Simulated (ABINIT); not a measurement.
# LiH2N (P-42_1m): changed settings of a GW run in ABINIT, part 2 of 2

What do changed inputs do to GW on LiH2N (P-42_1m)?

ABINIT 10.8.3; LDA and many-body steps on it, plane waves. Known limits of the many-body steps: not at the basis limit; coarse k mesh.

So far. Step 5 (No symmetry in the self-energy): Against G0W0 in ABINIT (2×2×2 mesh, 30 bands, screening to 87.1 eV, Godby-Needs plasmon pole), the gap moves by −0.002 eV. Step 6 (Broadening of the poles): Against G0W0 in ABINIT (2×2×2 mesh, 30 bands, screening to 87.1 eV, Godby-Needs plasmon pole), the gap moves by +0.000 eV.

### 7. Smaller part of the screening matrix

Level of this step: G0W0 on LDA, plane waves, norm-conserving pseudopotentials (ABINIT).

run.abi

```
acell 3*1.0 Angstrom
rprim 
  3.549629640000 0.000000000000 0.000000000000
  0.000000000000 3.549629640000 0.000000000000
  0.000000000000 0.000000000000 4.747717750000
ntypat 3
znucl 3 1 7
natom 8
typat 1 1 2 2 2 2 3 3
xred 
  0.500000000000 0.500000000000 0.000000000000
  0.000000000000 0.000000000000 0.000000000000
  0.155680380000 0.655680380000 0.640877360000
  0.344319620000 0.155680380000 0.359122640000
  0.844319620000 0.344319620000 0.640877360000
  0.655680380000 0.844319620000 0.359122640000
  0.000000000000 0.500000000000 0.780522380000
  0.500000000000 0.000000000000 0.219477620000
pp_dirpath "pseudos"
pseudos "Li.upf, H.upf, N.upf"
ecut 36
ngkpt 2 2 2
nshiftk 1
shiftk 0 0 0
kptopt 1
chksymbreak 0
istwfk *1
occopt 1
irdwfk 1
optdriver 4
nband 30
gwcalctyp 0
ecutsigx 36
symsigma 1
nkptgw 1
kptgw 
  0.0000000000 0.0000000000 0.0000000000
bdgw 
  9 12
ecuteps 0.8
irdscr 1
ppmodel 1
indata_prefix "in"
outdata_prefix "out"
tmpdata_prefix "tmp"
```

Started as:

```bash
OMP_NUM_THREADS=1 mpirun -n 4 abinit run.abi > log
```

The log of the run:

```text
.Version 10.8.3 of ABINIT. v10.8.2 released Aug 2026.

 Symmetries : space group P-4 2_1 m (#113); Bravais tP (primitive tetrag.)
[... echo of the input left out ...]
== DATASET  1 ==================================================================
-   mpi_nproc: 4, omp_nthreads: 1 (-1 if OMP is not activated)

--- !DatasetInfo
iteration_state: {dtset: 1, }
dimensions: {natom: 8, nkpt: 6, mband: 30, nsppol: 1, nspinor: 1, nspden: 1, mpw: 4184, }
cutoff_energies: {ecut:  36.0, pawecutdg:  -1.0, }
electrons: {nelect:   2.00000000E+01, charge:   0.00000000E+00, occopt:   1.00000000E+00, tsmear:   1.00000000E-02, }

 SIGMA: Calculation of the GW corrections

 Based on a program developped by R.W. Godby, V. Olevano, G. Onida, and L. Reining.
 Incorporated in ABINIT by V. Olevano, G.-M. Rignanese, and M. Torrent.
.Using double precision arithmetic ; gwpc =  8

[... cell and pseudopotentials left out ...]
--------------------------------------------------------------------------------

 ==== K-mesh for the wavefunctions ====
 Number of points in the irreducible wedge :     6
[... list of points left out ...]
 Together with  8 symmetry operations and time-reversal symmetry
 yields     8 points in the full Brillouin Zone.

 ==== Q-mesh for screening function ====
 Number of points in the irreducible wedge :     6
[... list of points left out ...]
 Together with  8 symmetry operations and time-reversal symmetry
 yields     8 points in the full Brillouin Zone.

 vcoul_init : cutoff-mode = AUXILIARY_FUNCTION
 q-points for optical limit:   1
     1)      0.000010    0.000020    0.000030
 setmesh: FFT mesh size selected  =    40x   40x   50
          total number of points  =        80000

 Number of electrons calculated from density =   20.0000; Expected =   20.0000
[...]
number of k-points in IBZ                           6
 number of q-points in IBZ                           6
 number of symmetry operations                       8
 number of k-points in BZ                            8
 number of q-points in BZ                            8
 number of frequencies for dSigma/dE                 9
 frequency step for dSigma/dE [eV]                0.25
 number of omega for Sigma on real axis              0
 max omega for Sigma on real axis  [eV]           0.00
 zcut for avoiding poles [eV]                     0.10

 EPSILON^-1 parameters (SCR file):
 dimension of the eps^-1 matrix on file            123
 dimension of the eps^-1 matrix used                15
 number of plane-waves for wavefunctions          4173
 number of bands                                    30
 number of q-points in IBZ                           6
 number of frequencies                               2
 number of real frequencies                          1
 number of imag frequencies                          1

 matrix elements of self-energy operator (all in [eV])

 Perturbative Calculation

--- !SelfEnergy_ee
iteration_state: {dtset: 1, }
kpoint     : [   0.000,    0.000,    0.000, ]
spin       : 1
KS_gap     :    3.308
QP_gap     :    6.243
Delta_QP_KS:    2.935
data: !SigmaeeData |
     Band     E0 <VxcDFT>   SigX SigC(E0)      Z dSigC/dE  Sig(E)    E-E0       E
        9  -0.200 -15.878 -20.189   2.922   0.845  -0.184 -17.051  -1.173  -1.373
       10  -0.200 -15.878 -20.189   2.922   0.845  -0.184 -17.051  -1.173  -1.373
       11   3.108 -10.289  -5.393  -2.846   0.859  -0.164  -8.527   1.762   4.871
       12   4.922  -7.755  -2.832  -2.916   0.862  -0.160  -6.025   1.730   6.651

== END DATASET(S) ==============================================================
================================================================================

 -outvars: echo values of variables after computation  --------
           etotal      0.0000000000E+00
            nband          30
             nkpt           6
          spgroup         113
 [... the other variables as echoed above ...]

 Calculation completed.
```

The job ended after 2.4 s (4 MPI ranks of Arm Neoverse V1, shared host; peak memory 0.11 GiB; 9.2 s of CPU time).

This step gave:

| Quantity | Value |
| --- | --- |
| G0W0 gap on the points computed | 6.244 eV |
| starting gap on the mesh | 3.308 eV |
| k of the valence top | 0, 0, 0 |
| k of the conduction bottom | 0, 0, 0 |
| Z at the valence top | 0.845 |
| Z at the conduction bottom | 0.859 |
| least direct G0W0 gap on the computed points | 6.244 eV |

### 8. Scissors in G

Edit run.abi of step 7 so:

```diff
@@ -39,5 +39,6 @@
   9 12
-ecuteps 0.8
+ecuteps 3.2
 irdscr 1
 ppmodel 1
+mbpt_sciss 0.5 eV
 indata_prefix "in"
```

The log of the run:

```text
.Version 10.8.3 of ABINIT. v10.8.2 released Aug 2026.

 Symmetries : space group P-4 2_1 m (#113); Bravais tP (primitive tetrag.)
[... echo of the input left out ...]
== DATASET  1 ==================================================================
-   mpi_nproc: 4, omp_nthreads: 1 (-1 if OMP is not activated)

--- !DatasetInfo
iteration_state: {dtset: 1, }
dimensions: {natom: 8, nkpt: 6, mband: 30, nsppol: 1, nspinor: 1, nspden: 1, mpw: 4184, }
cutoff_energies: {ecut:  36.0, pawecutdg:  -1.0, }
electrons: {nelect:   2.00000000E+01, charge:   0.00000000E+00, occopt:   1.00000000E+00, tsmear:   1.00000000E-02, }

 SIGMA: Calculation of the GW corrections

 Based on a program developped by R.W. Godby, V. Olevano, G. Onida, and L. Reining.
 Incorporated in ABINIT by V. Olevano, G.-M. Rignanese, and M. Torrent.
.Using double precision arithmetic ; gwpc =  8

[... cell and pseudopotentials left out ...]
--------------------------------------------------------------------------------

 ==== K-mesh for the wavefunctions ====
 Number of points in the irreducible wedge :     6
[... list of points left out ...]
 Together with  8 symmetry operations and time-reversal symmetry
 yields     8 points in the full Brillouin Zone.

 ==== Q-mesh for screening function ====
 Number of points in the irreducible wedge :     6
[... list of points left out ...]
 Together with  8 symmetry operations and time-reversal symmetry
 yields     8 points in the full Brillouin Zone.

 vcoul_init : cutoff-mode = AUXILIARY_FUNCTION
 q-points for optical limit:   1
     1)      0.000010    0.000020    0.000030
 setmesh: FFT mesh size selected  =    40x   40x   50
          total number of points  =        80000

 Number of electrons calculated from density =   20.0000; Expected =   20.0000
[...]
number of q-points in IBZ                           6
 number of symmetry operations                       8
 number of k-points in BZ                            8
 number of q-points in BZ                            8
 number of frequencies for dSigma/dE                 9
 frequency step for dSigma/dE [eV]                0.25
 number of omega for Sigma on real axis              0
 max omega for Sigma on real axis  [eV]           0.00
 zcut for avoiding poles [eV]                     0.10
 scissor energy [eV]                              0.50

 EPSILON^-1 parameters (SCR file):
 dimension of the eps^-1 matrix on file            123
 dimension of the eps^-1 matrix used               123
 number of plane-waves for wavefunctions          4173
 number of bands                                    30
 number of q-points in IBZ                           6
 number of frequencies                               2
 number of real frequencies                          1
 number of imag frequencies                          1

 matrix elements of self-energy operator (all in [eV])

 Perturbative Calculation

--- !SelfEnergy_ee
iteration_state: {dtset: 1, }
kpoint     : [   0.000,    0.000,    0.000, ]
spin       : 1
KS_gap     :    3.308
QP_gap     :    5.573
Delta_QP_KS:    2.264
data: !SigmaeeData |
     Band     E0 <VxcDFT>   SigX SigC(E0)      Z dSigC/dE  Sig(E)    E-E0       E
        9  -0.200 -15.878 -20.189   3.827   0.797  -0.254 -16.264  -0.386  -0.586
       10  -0.200 -15.878 -20.189   3.827   0.797  -0.254 -16.264  -0.386  -0.586
       11   3.108 -10.289  -5.393  -2.765   0.845  -0.184  -8.411   1.878   4.987
       12   4.922  -7.755  -2.832  -2.889   0.858  -0.165  -5.939   1.816   6.737

== END DATASET(S) ==============================================================
================================================================================

 -outvars: echo values of variables after computation  --------
           etotal      0.0000000000E+00
            nband          30
             nkpt           6
          spgroup         113
 [... the other variables as echoed above ...]

 Calculation completed.
```

The job ended after 2.5 s (4 MPI ranks; peak memory 0.12 GiB).

This step gave:

```
G0W0 gap on the points computed              : 5.573 eV
starting gap on the mesh                     : 3.308 eV
k of the valence top                         : 0, 0, 0
k of the conduction bottom                   : 0, 0, 0
Z at the valence top                         : 0.797
Z at the conduction bottom                   : 0.845
least direct G0W0 gap on the computed points : 5.573 eV
```

### 9. Exchange cutoff of one hartree

Edit run.abi of step 8 so:

```diff
@@ -32,3 +32,3 @@
 gwcalctyp 0
-ecutsigx 36
+ecutsigx 1
 symsigma 1
@@ -42,3 +42,2 @@
 ppmodel 1
-mbpt_sciss 0.5 eV
 indata_prefix "in"
```

The log of the run:

```text
.Version 10.8.3 of ABINIT. v10.8.2 released Aug 2026.

 Symmetries : space group P-4 2_1 m (#113); Bravais tP (primitive tetrag.)
[... echo of the input left out ...]
== DATASET  1 ==================================================================
-   mpi_nproc: 4, omp_nthreads: 1 (-1 if OMP is not activated)

--- !DatasetInfo
iteration_state: {dtset: 1, }
dimensions: {natom: 8, nkpt: 6, mband: 30, nsppol: 1, nspinor: 1, nspden: 1, mpw: 4184, }
cutoff_energies: {ecut:  36.0, pawecutdg:  -1.0, }
electrons: {nelect:   2.00000000E+01, charge:   0.00000000E+00, occopt:   1.00000000E+00, tsmear:   1.00000000E-02, }

 SIGMA: Calculation of the GW corrections

 Based on a program developped by R.W. Godby, V. Olevano, G. Onida, and L. Reining.
 Incorporated in ABINIT by V. Olevano, G.-M. Rignanese, and M. Torrent.
.Using double precision arithmetic ; gwpc =  8

[... cell and pseudopotentials left out ...]
--------------------------------------------------------------------------------

 ==== K-mesh for the wavefunctions ====
 Number of points in the irreducible wedge :     6
[... list of points left out ...]
 Together with  8 symmetry operations and time-reversal symmetry
 yields     8 points in the full Brillouin Zone.

 ==== Q-mesh for screening function ====
 Number of points in the irreducible wedge :     6
[... list of points left out ...]
 Together with  8 symmetry operations and time-reversal symmetry
 yields     8 points in the full Brillouin Zone.

 vcoul_init : cutoff-mode = AUXILIARY_FUNCTION
 q-points for optical limit:   1
     1)      0.000010    0.000020    0.000030
 setmesh: FFT mesh size selected  =    24x   24x   30
          total number of points  =        17280

 Number of electrons calculated from density =   20.0000; Expected =   20.0000
[...]
number of k-points in IBZ                           6
 number of q-points in IBZ                           6
 number of symmetry operations                       8
 number of k-points in BZ                            8
 number of q-points in BZ                            8
 number of frequencies for dSigma/dE                 9
 frequency step for dSigma/dE [eV]                0.25
 number of omega for Sigma on real axis              0
 max omega for Sigma on real axis  [eV]           0.00
 zcut for avoiding poles [eV]                     0.10

 EPSILON^-1 parameters (SCR file):
 dimension of the eps^-1 matrix on file            123
 dimension of the eps^-1 matrix used                21
 number of plane-waves for wavefunctions          4173
 number of bands                                    30
 number of q-points in IBZ                           6
 number of frequencies                               2
 number of real frequencies                          1
 number of imag frequencies                          1

 matrix elements of self-energy operator (all in [eV])

 Perturbative Calculation

--- !SelfEnergy_ee
iteration_state: {dtset: 1, }
kpoint     : [   0.000,    0.000,    0.000, ]
spin       : 1
KS_gap     :    3.308
QP_gap     :    4.180
Delta_QP_KS:    0.872
data: !SigmaeeData |
     Band     E0 <VxcDFT>   SigX SigC(E0)      Z dSigC/dE  Sig(E)    E-E0       E
        9  -0.200 -15.878 -15.044   3.116   0.835  -0.198 -12.581   3.297   3.097
       10  -0.200 -15.878 -15.044   3.116   0.835  -0.198 -12.581   3.297   3.097
       11   3.108 -10.289  -2.537  -2.880   0.856  -0.169  -6.121   4.169   7.277
       12   4.922  -7.755  -1.899  -2.949   0.860  -0.163  -5.255   2.500   7.421

== END DATASET(S) ==============================================================
================================================================================

 -outvars: echo values of variables after computation  --------
           etotal      0.0000000000E+00
            nband          30
             nkpt           6
          spgroup         113
 [... the other variables as echoed above ...]

 Calculation completed.
```

Wall time 2.3 s (4 MPI ranks); peak memory 0.1 GiB.

The run ended normally, though the input holds a fault or crude settings.

The fault put into this input: exchange cutoff of one hartree. It printed a gap of 4.18 eV, an artefact of the input.

### 10. Screening cutoff above the file's

Edit run.abi of step 9 so:

```diff
@@ -32,3 +32,3 @@
 gwcalctyp 0
-ecutsigx 1
+ecutsigx 36
 symsigma 1
@@ -39,3 +39,3 @@
   9 12
-ecuteps 3.2
+ecuteps 12.8
 irdscr 1
```

The log of the run:

```text
.Version 10.8.3 of ABINIT. v10.8.2 released Aug 2026.

 Symmetries : space group P-4 2_1 m (#113); Bravais tP (primitive tetrag.)
[... echo of the input left out ...]
== DATASET  1 ==================================================================
-   mpi_nproc: 4, omp_nthreads: 1 (-1 if OMP is not activated)

--- !DatasetInfo
iteration_state: {dtset: 1, }
dimensions: {natom: 8, nkpt: 6, mband: 30, nsppol: 1, nspinor: 1, nspden: 1, mpw: 4184, }
cutoff_energies: {ecut:  36.0, pawecutdg:  -1.0, }
electrons: {nelect:   2.00000000E+01, charge:   0.00000000E+00, occopt:   1.00000000E+00, tsmear:   1.00000000E-02, }

 SIGMA: Calculation of the GW corrections

 Based on a program developped by R.W. Godby, V. Olevano, G. Onida, and L. Reining.
 Incorporated in ABINIT by V. Olevano, G.-M. Rignanese, and M. Torrent.
.Using double precision arithmetic ; gwpc =  8

[... cell and pseudopotentials left out ...]
--------------------------------------------------------------------------------

 ==== K-mesh for the wavefunctions ====
 Number of points in the irreducible wedge :     6
[... list of points left out ...]
 Together with  8 symmetry operations and time-reversal symmetry
 yields     8 points in the full Brillouin Zone.

 ==== Q-mesh for screening function ====
 Number of points in the irreducible wedge :     6
[... list of points left out ...]
 Together with  8 symmetry operations and time-reversal symmetry
 yields     8 points in the full Brillouin Zone.

 vcoul_init : cutoff-mode = AUXILIARY_FUNCTION
 q-points for optical limit:   1
     1)      0.000010    0.000020    0.000030
 setmesh: FFT mesh size selected  =    40x   40x   50
          total number of points  =        80000

 Number of electrons calculated from density =   20.0000; Expected =   20.0000
[...]
number of k-points in IBZ                           6
 number of q-points in IBZ                           6
 number of symmetry operations                       8
 number of k-points in BZ                            8
 number of q-points in BZ                            8
 number of frequencies for dSigma/dE                 9
 frequency step for dSigma/dE [eV]                0.25
 number of omega for Sigma on real axis              0
 max omega for Sigma on real axis  [eV]           0.00
 zcut for avoiding poles [eV]                     0.10

 EPSILON^-1 parameters (SCR file):
 dimension of the eps^-1 matrix on file            123
 dimension of the eps^-1 matrix used               123
 number of plane-waves for wavefunctions          4173
 number of bands                                    30
 number of q-points in IBZ                           6
 number of frequencies                               2
 number of real frequencies                          1
 number of imag frequencies                          1

 matrix elements of self-energy operator (all in [eV])

 Perturbative Calculation

--- !SelfEnergy_ee
iteration_state: {dtset: 1, }
kpoint     : [   0.000,    0.000,    0.000, ]
spin       : 1
KS_gap     :    3.308
QP_gap     :    5.514
Delta_QP_KS:    2.206
data: !SigmaeeData |
     Band     E0 <VxcDFT>   SigX SigC(E0)      Z dSigC/dE  Sig(E)    E-E0       E
        9  -0.200 -15.878 -20.189   3.813   0.797  -0.255 -16.275  -0.397  -0.597
       10  -0.200 -15.878 -20.189   3.813   0.797  -0.255 -16.275  -0.397  -0.597
       11   3.108 -10.289  -5.393  -2.754   0.844  -0.184  -8.481   1.809   4.917
       12   4.922  -7.755  -2.832  -2.884   0.858  -0.166  -6.006   1.749   6.670

== END DATASET(S) ==============================================================
================================================================================

 -outvars: echo values of variables after computation  --------
           etotal      0.0000000000E+00
            nband          30
             nkpt           6
          spgroup         113
 [... the other variables as echoed above ...]

 Calculation completed.
```

The job ended after 2.5 s (4 MPI ranks; peak memory 0.12 GiB).

The run ended normally, though the input holds a fault or crude settings.

The fault put into this input: screening cutoff above the file's. It printed a gap of 5.51 eV, the value of the sound run: the program fell back on what its files hold, so an unchanged gap is no proof of convergence.

### 11. The runs together

Times are wall times on 4 MPI ranks of Arm Neoverse V1, shared host, good to a factor of about two. A run's time includes the screening step that it read.

| run | mesh | bands | screening cutoff (eV) | DFT gap (eV) | gap on the mesh (eV) | direct (eV) | ε∞ used | time |
| --- | --- | --- | --- | --- | --- | --- | --- | --- |
| base | 2×2×2 | 30 | 87.1 | 3.308 | 5.514 | 5.514 | 3.12 | 5.8 s |
| exchange cutoff | 2×2×2 | 30 | 87.1 | 3.308 | 5.515 | 5.515 | 3.12 | 6.2 s |
| no symmetry in the self-energy | 2×2×2 | 30 | 87.1 | 3.308 | 5.512 | 5.512 | 3.12 | 5.9 s |
| broadening of the poles | 2×2×2 | 30 | 87.1 | 3.308 | 5.514 | 5.514 | 3.12 | 5.8 s |
| smaller part of the screening matrix | 2×2×2 | 30 | 21.8 | 3.308 | 6.244 | 6.244 | 3.12 | 5.7 s |
| scissors in G | 2×2×2 | 30 | 87.1 | 3.308 | 5.573 | 5.573 | 3.12 | 5.8 s |

### 12. Results

```
base                                 : 5.514 eV
exchange cutoff                      : 5.515 eV
no symmetry in the self-energy       : 5.512 eV
broadening of the poles              : 5.514 eV
smaller part of the screening matrix : 6.244 eV
scissors in G                        : 5.573 eV
known limits                         : not at the basis limit; coarse k mesh
```

Exchange cutoff: +0.001 eV against base (keys changed: ecutsigx). No symmetry in the self-energy: −0.002 eV against base (keys changed: symsigma). Broadening of the poles: no change against base (keys changed: zcut). Smaller part of the screening matrix: +0.730 eV against base (keys changed: ecuteps). Scissors in G: +0.059 eV against base (keys changed: mbpt_sciss). Bands and cutoff are finite, so the gap is not at the basis limit. The miss can reach some tenths of an eV and take either sign; the mesh is an error of its own. In the G0W0 runs levels were corrected at 1 k point alone, so a gap called «on the mesh» is the least over those, and an edge elsewhere would be missed. The 2×2×2 mesh is coarse for this cell, which bears on the long-range parts of exchange and screening.

[Paths, hosts, dates, memory and timing lines, banners, echoed tables and standing remarks are left out of the program output.]

[Logs are printed without paths, hosts, clocks, repeated set-up lines and the standing remarks that a program may print on its own settings, such as how far it seeks lower states.]

[Runs of the session that timed out or met a known fault of the program may be left out.]

[Hosts, paths, dates, database ids (printed as entryN), source tags and the programs' standing remarks are cut or masked in the printed files.]

[G0W0 gaps are taken among the corrected bands and points alone; a level outside them can change the order at an edge.]

[Where the unnamed code stands beside ABINIT at settings called matched, ABINIT's density can come from a denser mesh and the files from another edition; pairs whose starting gaps differed by over 0.03 eV were left out, so agreement reads better than it is.]
